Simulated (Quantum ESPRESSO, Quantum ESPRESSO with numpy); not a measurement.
## AgI: |S| of holes against n = N_ionised, fitted and tested on a withheld row

The database entry behind the starting cell differs from later determinations by our own check (about 0.3 % short), so it need not match the best structure at ambient conditions.

System: AgI, 1 Ag and 1 I in the cell, space group F-43m. Cell as run: a = 4.577, b = 4.577, c = 4.577 Å, angles 60.0, 60.0, 60.0°, 2 atoms. From the study “AgI: polar coupling, polarons and model mobilities”.

Method: DFT PBE, scalar-relativistic, plane waves, PseudoDojo norm-conserving pseudopotentials, table sr-pbe-0.4.1-standard (Quantum ESPRESSO 7.5). Settings shared by all rows: cutoff 82 Ry, fixed occupations. The continuum model cannot tell whether a carrier traps itself on a few atoms, as holes do in many halides and oxides. Two models stand side by side: the polaron model dresses the carrier and counts polar modes alone, while the relaxation-time model keeps the bare mass and adds acoustic and impurity scattering, so their mobilities need not agree. Hellwarth's formula also reads low where kT is well under the phonon energy, by about 3kT/2ħω. These are closed-form models on parabolic, isotropic bands, good for trends.

Parabolic valleys; elastic rates added, polar scattering with in-scattering (Rode's ladder).

The table, with one value held back:

| n = N_ionised (cm⁻³) | \|S\| of holes (μV/K) |
| --- | --- |
| 1.000e15 | 1181 |
| 1.000e16 | 984 |
| 1.000e17 | 790 |
| 1.000e18 | ? |
| 1.000e19 | 412 |
| 1.000e20 | 206 |

**Question.** What |S| of holes should the row at n = N_ionised = 1.000e18 cm⁻³ hold? Fit a suitable law to the other rows.

**Law.** For a non-degenerate semiconductor the Seebeck coefficient moves by (k/e) ln 10 = 198 μV/K for each decade of carriers, a straight line in log10 n. Only rows with |S| over 200 μV/K (a picked bound, near the onset of degeneracy) and past any maximum of |S| are used. In symbols, S = c0 + c1 log10 n, with |S| of holes in μV/K.

**Fit.** Least squares on 5 rows: the means are 17.4 for log10 n and 714.6 for the value; the sums about the means are Sxx = 17.2 and Sxy = -3333.2. So c1 = Sxy/Sxx = -193.79 and c0 = 714.6 − c1 × 17.4 = 4086.56.

| n = N_ionised (cm⁻³) | log10 n | computed | fit | computed − fit |
| --- | --- | --- | --- | --- |
| 1.000e15 | 15 | 1181 | 1179.7 | 1.3 |
| 1.000e16 | 16 | 984 | 985.9 | -1.9 |
| 1.000e17 | 17 | 790 | 792.1 | -2.1 |
| 1.000e19 | 19 | 412 | 404.6 | 7.4 |
| 1.000e20 | 20 | 206 | 210.8 | -4.8 |

The slope is -194 μV/K a decade, 98 % of the non-degenerate 198.

**Prediction.** At n = N_ionised = 1.000e18 cm⁻³, log10 n = 18, so the law predicts 598.3 μV/K. The computed value is 604 μV/K, 5.7 above the prediction (0.9 % of it). The row lies between fitted rows, so this is an interpolation. The miss is 1.3 times the rms residual of the fit, 4.2.

Wall times in the study that this comes from, which may hold more runs than are used here (PBE, AgI, 2 atoms, cutoff 82 Ry), on shared hosts:

| program | run | k-mesh | dense mesh | hardware | runs | wall time |
| --- | --- | --- | --- | --- | --- | --- |
| Quantum ESPRESSO's pw.x | SCF | 6×6×6 | – | 4 MPI ranks of Arm Neoverse V2 | 5 | 6.2 to 15 s each |
| Quantum ESPRESSO's pw.x | SCF | 8×8×8 | – | 4 MPI ranks of Arm Neoverse V2 | 1 | 14 s |
| Quantum ESPRESSO's pw.x | states at fixed density | 18×18×18 | 18×18×18 | 4 MPI ranks of Arm Neoverse V2 | 1 | 45 s |
| Quantum ESPRESSO's pw.x | bands at fixed density | – | – | 4 MPI ranks of Arm Neoverse V2 | 7 | 1.5 to 24 s each |
| Quantum ESPRESSO's pw.x | relaxation of atoms | 6×6×6 | – | 4 MPI ranks of Arm Neoverse V2 | 2 | 61 to 79 s each |
| Quantum ESPRESSO's ph.x | phonons by linear response | 8×8×8 | – | 4 MPI ranks of Arm Neoverse V2 | 1 | 6.2 min |
| Quantum ESPRESSO's dynmat.x | zone-centre modes, IR and Raman | 8×8×8 | – | 1 thread of Arm Neoverse V2 | 2 | 0.47 to 0.48 s each |

Each time is that of one step. Some steps read the files of earlier runs, which need not all be listed here.

[Hosts, paths, dates, database ids (printed as entryN), source tags and the programs' standing remarks are cut or masked in the printed files.]
